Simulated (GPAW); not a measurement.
Two runs on CdSe (Cadmoselite).

The database entry behind the starting cell differs from later determinations by our own check (inner coordinate of an old entry), so it need not match the best structure at ambient conditions.

```xyz
4
Lattice="4.3000 0.0000 0.0000 -2.1500 3.7239 0.0000 0.0000 0.0000 7.0200" Properties=species:S:1:pos:R:3 pbc="T T T"
Cd    0.0000    2.4826    0.0000
Cd    2.1500    1.2413    3.5100
Se    0.0000    2.4826    2.7027
Se    2.1500    1.2413    6.2127
```

The cell and positions come from the Crystallography Open Database and are kept as given unless a step says otherwise.

The first (GPAW, G0W0 on LDA, PAW, 3×3×2 mesh, 468 bands, screening to 150 eV, Godby-Needs plasmon pole) moved the gap on the mesh from 0.42 eV to 1.33 eV.

**Question.** What gap does the second give (GPAW, one-shot Hartree-Fock on LDA, PAW, 3×3×2 mesh, static)?

7.02 eV, that is +5.69 eV from the first. Without screening, exchange opens the gap far too much.

The 3×3×2 mesh is coarse for this cell, which bears on the long-range parts of exchange and screening.

Measured cost of this study's runs, whether or not they are used above (GPAW, CdSe, 4 atoms, cutoff 450 eV), all on 4 MPI ranks of AMD EPYC 7R43 (Zen 3), shared host:

| run | level | k-mesh | bands | screening cutoff | frequencies | wall time |
| --- | --- | --- | --- | --- | --- | --- |
| SCF | LDA | 6×6×4 | – | – | – | 11 s |
| states at fixed density | LDA | 3×3×2 | 1018 | – | – | 31 s |
| G0W0 | LDA | 3×3×2 | 468 | 150 eV | plasmon pole | 2.7 min |
| hybrid levels | Hartree-Fock on LDA | 3×3×2 | – | – | – | 5 s |

Each time is that of one step. Some steps read the files of earlier runs, which need not all be listed here.

[Paths, hosts, dates, memory and timing lines, banners, echoed tables and standing remarks are left out of the program output.]

[Logs are printed without paths, hosts, clocks, repeated set-up lines and the standing remarks that a program may print on its own settings, such as how far it seeks lower states.]

[Runs of the session that timed out or met a known fault of the program may be left out.]

[Hosts, paths, dates, database ids (printed as entryN), source tags and the programs' standing remarks are cut or masked in the printed files.]
